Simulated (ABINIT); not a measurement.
# Beyond one shot: Selenium (P3_121, 3 atoms a cell), part 2 of 3

Wanted: G0W0 and self-consistent gaps of Selenium (P3_121, 3 atoms a cell), with the cost of the cycles.

ABINIT 10.8.3; PBE and many-body steps on it, plane waves. Known limits of the many-body steps: not at the basis limit; no spin-orbit coupling; coarse k mesh.

So far. Step 5 (evGW0, cycle 1): Against G0W0 in ABINIT (3×3×2 mesh, 135 bands, screening to 130.6 eV, Godby-Needs plasmon pole), the gap moves by +0.150 eV. This first cycle still uses the starting levels; it takes the full correction, at all points of the mesh, and its linearised value is 1.914 eV. Step 6 (evGW0, cycle 2): Against the cycle before, the gap moves by −0.074 eV.

## (7) evGW0, cycle 3

Level of this step: evGW0 on PBE, plane waves, norm-conserving pseudopotentials (ABINIT).

Contents of run.abi:

```
acell 3*1.0 Angstrom
rprim 
  4.366199999998 0.000000000000 0.000000000000
  -2.183099999999 3.781240118002 0.000000000000
  0.000000000000 0.000000000000 4.953600000000
ntypat 1
znucl 34
natom 3
typat 1 1 1
xred 
  0.225400000000 0.000000000000 0.333333333333
  0.000000000000 0.225400000000 0.666666666667
  0.774600000000 0.774600000000 0.000000000000
pp_dirpath "pseudos"
pseudos "Se.upf"
ecut 48
ngkpt 3 3 2
nshiftk 1
shiftk 0 0 0
kptopt 1
chksymbreak 0
istwfk *1
occopt 1
irdwfk 1
optdriver 4
nband 135
gwcalctyp 10
ecutsigx 48
symsigma 1
nkptgw 6
kptgw 
  0.0000000000 0.0000000000 0.0000000000
  0.3333333333 0.0000000000 0.0000000000
  0.3333333333 0.3333333333 0.0000000000
  0.0000000000 0.0000000000 0.5000000000
  0.3333333333 0.0000000000 0.5000000000
  0.3333333333 0.3333333333 0.5000000000
bdgw 
  31 40
  31 40
  31 40
  31 40
  31 40
  31 40
ecuteps 4.8
irdscr 1
ppmodel 1
irdqps 1
indata_prefix "in"
outdata_prefix "out"
tmpdata_prefix "tmp"
```

On the command line:

```sh
OMP_NUM_THREADS=1 mpirun -n 8 abinit run.abi > log
```

The log of the run:

```text
.Version 10.8.3 of ABINIT. v10.8.2 released Aug 2026.

 Symmetries : space group P3_1 2 1 (#152); Bravais hP (primitive hexag.)
[... echo of the input left out ...]
== DATASET  1 ==================================================================
-   mpi_nproc: 8, omp_nthreads: 1 (-1 if OMP is not activated)

--- !DatasetInfo
iteration_state: {dtset: 1, }
dimensions: {natom: 3, nkpt: 6, mband: 135, nsppol: 1, nspinor: 1, nspden: 1, mpw: 8799, }
cutoff_energies: {ecut:  48.0, pawecutdg:  -1.0, }
[...]
.  kptgw no:  4; Maximum DeltaE = (  -0.008  -0.000) for band index:  1
.  kptgw no:  5; Maximum DeltaE = (  -0.007  -0.000) for band index:  3
.  kptgw no:  6; Maximum DeltaE = (   0.010   0.000) for band index:  2

== END DATASET(S) ==============================================================
================================================================================

 -outvars: echo values of variables after computation  --------
           etotal      0.0000000000E+00
            nband         135
             nkpt           6
          spgroup         152
 [... the other variables as echoed above ...]

 Calculation completed.
```

It took 49 s on 8 MPI ranks of AMD EPYC 7B13 (Zen 3), shared host; peak memory 2.9 GiB.

This step gave:

- quasiparticle gap on the mesh: 2.002 eV
- gap of the density functional on the mesh: 1.261 eV
- k of the valence top: 0.3333, 0.3333, 0.5
- k of the conduction bottom: 0.3333, 0.3333, 0.5
- least direct quasiparticle gap on the computed points: 2.002 eV

Against the cycle before, the gap moves by +0.012 eV.

## (8) evGW0, cycle 4

run.abi is that of step 7.

The log of the run:

```text
.Version 10.8.3 of ABINIT. v10.8.2 released Aug 2026.

 Symmetries : space group P3_1 2 1 (#152); Bravais hP (primitive hexag.)
[... echo of the input left out ...]
== DATASET  1 ==================================================================
-   mpi_nproc: 8, omp_nthreads: 1 (-1 if OMP is not activated)

--- !DatasetInfo
iteration_state: {dtset: 1, }
dimensions: {natom: 3, nkpt: 6, mband: 135, nsppol: 1, nspinor: 1, nspden: 1, mpw: 8799, }
cutoff_energies: {ecut:  48.0, pawecutdg:  -1.0, }
[...]
.  kptgw no:  4; Maximum DeltaE = (   0.002  -0.000) for band index:  1
.  kptgw no:  5; Maximum DeltaE = (   0.001  -0.000) for band index:  3
.  kptgw no:  6; Maximum DeltaE = (  -0.007  -0.001) for band index:  1

== END DATASET(S) ==============================================================
================================================================================

 -outvars: echo values of variables after computation  --------
           etotal      0.0000000000E+00
            nband         135
             nkpt           6
          spgroup         152
 [... the other variables as echoed above ...]

 Calculation completed.
```

Elapsed: 48 s, on 8 MPI ranks; peak memory 2.9 GiB.

Numbers from this step:

```yaml
quasiparticle_gap_on_the_mesh: 2 eV
gap_of_the_density_functional_on_the_mesh: 1.261 eV
k_of_the_valence_top: 0.3333, 0.3333, 0.5
k_of_the_conduction_bottom: 0.3333, 0.3333, 0.5
least_direct_quasiparticle_gap_on_the_computed_points: 2 eV
```

Against the cycle before, the gap moves by −0.002 eV.

## (9) Screening, 3×3×2 mesh, 135 bands, screening to 130.6 eV

This step: RPA screening on PBE, plane waves, norm-conserving pseudopotentials.

Contents of run.abi:

```
acell 3*1.0 Angstrom
rprim 
  4.366199999998 0.000000000000 0.000000000000
  -2.183099999999 3.781240118002 0.000000000000
  0.000000000000 0.000000000000 4.953600000000
ntypat 1
znucl 34
natom 3
typat 1 1 1
xred 
  0.225400000000 0.000000000000 0.333333333333
  0.000000000000 0.225400000000 0.666666666667
  0.774600000000 0.774600000000 0.000000000000
pp_dirpath "pseudos"
pseudos "Se.upf"
ecut 48
ngkpt 3 3 2
nshiftk 1
shiftk 0 0 0
kptopt 1
chksymbreak 0
istwfk *1
occopt 1
irdwfk 1
optdriver 3
nband 135
ecuteps 4.8
inclvkb 2
awtr 1
symchi 1
gwcalctyp 10
mbpt_sciss 0.833 eV
nqptdm 1
qptdm 
  0 0 0
indata_prefix "in"
outdata_prefix "out"
tmpdata_prefix "tmp"
```

The log of the run:

```text
.Version 10.8.3 of ABINIT. v10.8.2 released Aug 2026.

 Symmetries : space group P3_1 2 1 (#152); Bravais hP (primitive hexag.)
[... echo of the input left out ...]
== DATASET  1 ==================================================================
-   mpi_nproc: 8, omp_nthreads: 1 (-1 if OMP is not activated)

--- !DatasetInfo
iteration_state: {dtset: 1, }
dimensions: {natom: 3, nkpt: 6, mband: 135, nsppol: 1, nspinor: 1, nspden: 1, mpw: 8799, }
cutoff_energies: {ecut:  48.0, pawecutdg:  -1.0, }
electrons: {nelect:   7.20000000E+01, charge:   0.00000000E+00, occopt:   1.00000000E+00, tsmear:   1.00000000E-02, }

 SCREENING: Calculation of the susceptibility and dielectric matrices

 Based on a program developped by R.W. Godby, V. Olevano, G. Onida, and L. Reining.
 Incorporated in ABINIT by V. Olevano, G.-M. Rignanese, and M. Torrent.
.Using double precision arithmetic ; gwpc =  8

[... cell and pseudopotentials left out ...]
--------------------------------------------------------------------------------

 ==== K-mesh for the wavefunctions ====
 Number of points in the irreducible wedge :     6
[... list of points left out ...]
 Together with  6 symmetry operations and time-reversal symmetry
 yields    18 points in the full Brillouin Zone.

 ==== Q-mesh for the screening function ====
 Number of points in the irreducible wedge :     6
[... list of points left out ...]
 Together with  6 symmetry operations and time-reversal symmetry
 yields    18 points in the full Brillouin Zone.

 setmesh: FFT mesh size selected  =    32x   32x   45
          total number of points  =        46080

 vcoul_init : cutoff-mode = AUXILIARY_FUNCTION
 q-points for optical limit:   1
     1)      0.000010    0.000020    0.000030

 Dielectric matrix will be calculated only for some
 selected q points provided by the user through the input variables
 nqptdm and qptdm

- screening: taking advantage of time-reversal symmetry
- Maximum band index for partially occupied states nbvw = 36
- Remaining bands to be divided among processors   nbcw = 99
- Number of bands treated by each node ~12

 rdqps: reading QP wavefunctions of the previous step
        looking for file in_QPS
 file not found, 1st iteration initialized with KS eigenelements

 screening : performing a first self-consistency
 update of the energies in W by a scissor operator
 applying a scissor operator of [eV] :   0.833

 Number of electrons calculated from density =   72.0000; Expected =   72.0000
 average of density, n =  0.130460
 r_s =    1.2231
 omega_plasma =   34.8413 [eV]

 calculating chi0 at frequencies [eV] :
  1    0.000000E+00    0.000000E+00
  2    0.000000E+00    3.484128E+01

--------------------------------------------------------------------------------
  q-point number  1        q = ( 0.000000, 0.000000, 0.000000) [r.l.u.]
--------------------------------------------------------------------------------
[... chi0 elements left out ...]
 For q-point:  0.000010 0.000020 0.000030
  dielectric constant =  12.0302
  dielectric constant without local fields =  13.5825

  Average fulfillment of the sum rule on Im[epsilon] for q-point    1 :     30.60  [%]
[... wings left out ...]
== END DATASET(S) ==============================================================
================================================================================

 -outvars: echo values of variables after computation  --------
           etotal      0.0000000000E+00
            nband         135
             nkpt           6
          spgroup         152
 [... the other variables as echoed above ...]

 Calculation completed.
```

Elapsed: 14 s, on 8 MPI ranks; peak memory 2.6 GiB; 1.9 min of CPU time.

Numbers from this step:

```yaml
eps_infinity_with_local_fields_on_this_mesh_along_the_program_s_q_direction: 12.03
the_same_without_local_fields: 13.58
plasma_frequency: 34.84 eV
plane_waves_in_the_screening_matrix: 279
```

This screening uses the functional's bands under a rigid shift, the mean opening of the cycle before.

## (10) Screening, 3×3×2 mesh, 135 bands, screening to 130.6 eV

This step: RPA screening on PBE from quasiparticle energies, plane waves, norm-conserving pseudopotentials.

run.abi, as its differences from that of step 9:

```diff
@@ -30,7 +30,11 @@
 symchi 1
+irdqps 1
 gwcalctyp 10
-mbpt_sciss 0.833 eV
-nqptdm 1
+nqptdm 5
 qptdm 
-  0 0 0
+  0.3333333333 0.0000000000 0.0000000000
+  0.3333333333 0.3333333333 0.0000000000
+  0.0000000000 0.0000000000 0.5000000000
+  0.3333333333 0.0000000000 0.5000000000
+  0.3333333333 0.3333333333 0.5000000000
 indata_prefix "in"
```

Contents of mrgscr.stdin:

```
2
merged
q0_SCR
out_SCR
1
```

On the command line:

```sh
OMP_NUM_THREADS=1 mpirun -n 8 abinit run.abi > log; mrgscr < mrgscr.stdin
```

The log of the run:

```text
.Version 10.8.3 of ABINIT. v10.8.2 released Aug 2026.

 Symmetries : space group P3_1 2 1 (#152); Bravais hP (primitive hexag.)
[... echo of the input left out ...]
== DATASET  1 ==================================================================
-   mpi_nproc: 8, omp_nthreads: 1 (-1 if OMP is not activated)

--- !DatasetInfo
iteration_state: {dtset: 1, }
dimensions: {natom: 3, nkpt: 6, mband: 135, nsppol: 1, nspinor: 1, nspden: 1, mpw: 8799, }
cutoff_energies: {ecut:  48.0, pawecutdg:  -1.0, }
[...]
q-point number  1        q = ( 0.333333, 0.000000, 0.000000) [r.l.u.]
--------------------------------------------------------------------------------
[... chi0 elements left out ...]
  Average fulfillment of the sum rule on Im[epsilon] for q-point    2 :     33.17  [%]

--------------------------------------------------------------------------------
  q-point number  2        q = ( 0.333333, 0.333333, 0.000000) [r.l.u.]
--------------------------------------------------------------------------------
[... chi0 elements left out ...]
  Average fulfillment of the sum rule on Im[epsilon] for q-point    3 :     32.01  [%]

 [... 3 further q-points ...]
```

Run time: 43 s. Hardware: 8 MPI ranks; peak memory 2.5 GiB; 5.7 min of CPU time.

Numbers from this step:

```yaml
plasma_frequency: 34.84 eV
plane_waves_in_the_screening_matrix: 279
```

This screening reads the quasiparticle levels of the cycle before.

## (11) evGW, cycle 1

This step: evGW on PBE, plane waves, norm-conserving pseudopotentials.

run.abi, as its differences from that of step 10:

```diff
@@ -24,12 +24,10 @@
 irdwfk 1
-optdriver 3
+optdriver 4
 nband 135
-ecuteps 4.8
-inclvkb 2
-awtr 1
-symchi 1
-irdqps 1
 gwcalctyp 10
-nqptdm 5
-qptdm 
+ecutsigx 48
+symsigma 1
+nkptgw 6
+kptgw 
+  0.0000000000 0.0000000000 0.0000000000
   0.3333333333 0.0000000000 0.0000000000
@@ -39,2 +37,13 @@
   0.3333333333 0.3333333333 0.5000000000
+bdgw 
+  31 40
+  31 40
+  31 40
+  31 40
+  31 40
+  31 40
+ecuteps 4.8
+irdscr 1
+ppmodel 1
+irdqps 1
 indata_prefix "in"
```

On the command line:

```sh
OMP_NUM_THREADS=1 mpirun -n 8 abinit run.abi > log
```

The log of the run:

```text
.Version 10.8.3 of ABINIT. v10.8.2 released Aug 2026.

 Symmetries : space group P3_1 2 1 (#152); Bravais hP (primitive hexag.)
[... echo of the input left out ...]
== DATASET  1 ==================================================================
-   mpi_nproc: 8, omp_nthreads: 1 (-1 if OMP is not activated)

--- !DatasetInfo
iteration_state: {dtset: 1, }
dimensions: {natom: 3, nkpt: 6, mband: 135, nsppol: 1, nspinor: 1, nspden: 1, mpw: 8799, }
cutoff_energies: {ecut:  48.0, pawecutdg:  -1.0, }
[...]
.  kptgw no:  4; Maximum DeltaE = (   0.072   0.001) for band index: 10
.  kptgw no:  5; Maximum DeltaE = (  -0.093   0.000) for band index:  2
.  kptgw no:  6; Maximum DeltaE = (  -0.127   0.000) for band index:  2

== END DATASET(S) ==============================================================
================================================================================

 -outvars: echo values of variables after computation  --------
           etotal      0.0000000000E+00
            nband         135
             nkpt           6
          spgroup         152
 [... the other variables as echoed above ...]

 Calculation completed.
```

It took 49 s on 8 MPI ranks; peak memory 2.9 GiB; 6.5 min of CPU time.

Numbers from this step:

- quasiparticle gap on the mesh: 2.147 eV
- gap of the density functional on the mesh: 1.261 eV
- k of the valence top: 0.3333, 0.3333, 0.5
- k of the conduction bottom: 0.3333, 0.3333, 0.5
- least direct quasiparticle gap on the computed points: 2.147 eV

Against G0W0 in ABINIT (3×3×2 mesh, 135 bands, screening to 130.6 eV, Godby-Needs plasmon pole), the gap moves by +0.233 eV.

## (12) Screening, 3×3×2 mesh, 135 bands, screening to 130.6 eV

This step: RPA screening on PBE, plane waves, norm-conserving pseudopotentials.

Contents of run.abi:

```
acell 3*1.0 Angstrom
rprim 
  4.366199999998 0.000000000000 0.000000000000
  -2.183099999999 3.781240118002 0.000000000000
  0.000000000000 0.000000000000 4.953600000000
ntypat 1
znucl 34
natom 3
typat 1 1 1
xred 
  0.225400000000 0.000000000000 0.333333333333
  0.000000000000 0.225400000000 0.666666666667
  0.774600000000 0.774600000000 0.000000000000
pp_dirpath "pseudos"
pseudos "Se.upf"
ecut 48
ngkpt 3 3 2
nshiftk 1
shiftk 0 0 0
kptopt 1
chksymbreak 0
istwfk *1
occopt 1
irdwfk 1
optdriver 3
nband 135
ecuteps 4.8
inclvkb 2
awtr 1
symchi 1
gwcalctyp 10
mbpt_sciss 0.999 eV
nqptdm 1
qptdm 
  0 0 0
indata_prefix "in"
outdata_prefix "out"
tmpdata_prefix "tmp"
```

The log of the run:

```text
.Version 10.8.3 of ABINIT. v10.8.2 released Aug 2026.

 Symmetries : space group P3_1 2 1 (#152); Bravais hP (primitive hexag.)
[... echo of the input left out ...]
== DATASET  1 ==================================================================
-   mpi_nproc: 8, omp_nthreads: 1 (-1 if OMP is not activated)

--- !DatasetInfo
iteration_state: {dtset: 1, }
dimensions: {natom: 3, nkpt: 6, mband: 135, nsppol: 1, nspinor: 1, nspden: 1, mpw: 8799, }
cutoff_energies: {ecut:  48.0, pawecutdg:  -1.0, }
[...]
[... chi0 elements left out ...]
 For q-point:  0.000010 0.000020 0.000030
  dielectric constant =  11.5392
  dielectric constant without local fields =  13.0127

  Average fulfillment of the sum rule on Im[epsilon] for q-point    1 :     30.77  [%]
[... wings left out ...]
== END DATASET(S) ==============================================================
================================================================================

 -outvars: echo values of variables after computation  --------
           etotal      0.0000000000E+00
            nband         135
             nkpt           6
          spgroup         152
 [... the other variables as echoed above ...]

 Calculation completed.
```

Elapsed: 15 s, on 8 MPI ranks; peak memory 2.7 GiB; 2 min of CPU time.

Numbers from this step:

```
ε∞ with local fields, on this mesh, along the program's q direction : 11.54
the same without local fields                                       : 13.01
plasma frequency                                                    : 34.84 eV
plane waves in the screening matrix                                 : 279
```

This screening uses the functional's bands under a rigid shift, the mean opening of the cycle before.

## (13) Screening, 3×3×2 mesh, 135 bands, screening to 130.6 eV

This step: RPA screening on PBE from quasiparticle energies, plane waves, norm-conserving pseudopotentials.

run.abi, as its differences from that of step 12:

```diff
@@ -30,7 +30,11 @@
 symchi 1
+irdqps 1
 gwcalctyp 10
-mbpt_sciss 0.999 eV
-nqptdm 1
+nqptdm 5
 qptdm 
-  0 0 0
+  0.3333333333 0.0000000000 0.0000000000
+  0.3333333333 0.3333333333 0.0000000000
+  0.0000000000 0.0000000000 0.5000000000
+  0.3333333333 0.0000000000 0.5000000000
+  0.3333333333 0.3333333333 0.5000000000
 indata_prefix "in"
```

mrgscr.stdin is that of step 10.

On the command line:

```sh
OMP_NUM_THREADS=1 mpirun -n 8 abinit run.abi > log; mrgscr < mrgscr.stdin
```

The log of the run:

```text
.Version 10.8.3 of ABINIT. v10.8.2 released Aug 2026.

 Symmetries : space group P3_1 2 1 (#152); Bravais hP (primitive hexag.)
[... echo of the input left out ...]
== DATASET  1 ==================================================================
-   mpi_nproc: 8, omp_nthreads: 1 (-1 if OMP is not activated)

--- !DatasetInfo
iteration_state: {dtset: 1, }
dimensions: {natom: 3, nkpt: 6, mband: 135, nsppol: 1, nspinor: 1, nspden: 1, mpw: 8799, }
cutoff_energies: {ecut:  48.0, pawecutdg:  -1.0, }
[...]
q-point number  1        q = ( 0.333333, 0.000000, 0.000000) [r.l.u.]
--------------------------------------------------------------------------------
[... chi0 elements left out ...]
  Average fulfillment of the sum rule on Im[epsilon] for q-point    2 :     33.40  [%]

--------------------------------------------------------------------------------
  q-point number  2        q = ( 0.333333, 0.333333, 0.000000) [r.l.u.]
--------------------------------------------------------------------------------
[... chi0 elements left out ...]
  Average fulfillment of the sum rule on Im[epsilon] for q-point    3 :     32.17  [%]

 [... 3 further q-points ...]
```

It took 41 s on 8 MPI ranks; peak memory 2.5 GiB; 5.5 min of CPU time.

Numbers from this step:

```
plasma frequency                    : 34.84 eV
plane waves in the screening matrix : 279
```

This screening reads the quasiparticle levels of the cycle before.

## (14) evGW, cycle 2

This step: evGW on PBE, plane waves, norm-conserving pseudopotentials.

run.abi, as its differences from that of step 13:

```diff
@@ -24,12 +24,10 @@
 irdwfk 1
-optdriver 3
+optdriver 4
 nband 135
-ecuteps 4.8
-inclvkb 2
-awtr 1
-symchi 1
-irdqps 1
 gwcalctyp 10
-nqptdm 5
-qptdm 
+ecutsigx 48
+symsigma 1
+nkptgw 6
+kptgw 
+  0.0000000000 0.0000000000 0.0000000000
   0.3333333333 0.0000000000 0.0000000000
@@ -39,2 +37,13 @@
   0.3333333333 0.3333333333 0.5000000000
+bdgw 
+  31 40
+  31 40
+  31 40
+  31 40
+  31 40
+  31 40
+ecuteps 4.8
+irdscr 1
+ppmodel 1
+irdqps 1
 indata_prefix "in"
```

On the command line:

```sh
OMP_NUM_THREADS=1 mpirun -n 8 abinit run.abi > log
```

The log of the run:

```text
.Version 10.8.3 of ABINIT. v10.8.2 released Aug 2026.

 Symmetries : space group P3_1 2 1 (#152); Bravais hP (primitive hexag.)
[... echo of the input left out ...]
== DATASET  1 ==================================================================
-   mpi_nproc: 8, omp_nthreads: 1 (-1 if OMP is not activated)

--- !DatasetInfo
iteration_state: {dtset: 1, }
dimensions: {natom: 3, nkpt: 6, mband: 135, nsppol: 1, nspinor: 1, nspden: 1, mpw: 8799, }
cutoff_energies: {ecut:  48.0, pawecutdg:  -1.0, }
[...]
.  kptgw no:  4; Maximum DeltaE = (  -0.008   0.001) for band index:  1
.  kptgw no:  5; Maximum DeltaE = (  -0.008   0.000) for band index:  1
.  kptgw no:  6; Maximum DeltaE = (  -0.001  -0.000) for band index:  1

== END DATASET(S) ==============================================================
================================================================================

 -outvars: echo values of variables after computation  --------
           etotal      0.0000000000E+00
            nband         135
             nkpt           6
          spgroup         152
 [... the other variables as echoed above ...]

 Calculation completed.
```

Wall time 49 s (8 MPI ranks); peak memory 2.9 GiB.

This step gave:

| Item | Value |
| --- | --- |
| quasiparticle gap on the mesh | 2.157 eV |
| gap of the density functional on the mesh | 1.261 eV |
| k of the valence top | 0.3333, 0.3333, 0.5 |
| k of the conduction bottom | 0.3333, 0.3333, 0.5 |
| least direct quasiparticle gap on the computed points | 2.157 eV |

Against the cycle before, the gap moves by +0.010 eV.

(Part 2 of 3 ends here.)

[Paths, hosts, dates, memory and timing lines, banners, echoed tables and standing remarks are left out of the program output.]

[Logs are printed without paths, hosts, clocks, repeated set-up lines and the standing remarks that a program may print on its own settings, such as how far it seeks lower states.]

[Runs of the session that timed out or met a known fault of the program may be left out.]

[Hosts, paths, dates, database ids (printed as entryN), source tags and the programs' standing remarks are cut or masked in the printed files.]

[G0W0 gaps are taken among the corrected bands and points alone; a level outside them can change the order at an edge.]

[Where the unnamed code stands beside ABINIT at settings called matched, ABINIT's density can come from a denser mesh and the files from another edition; pairs whose starting gaps differed by over 0.03 eV were left out, so agreement reads better than it is.]
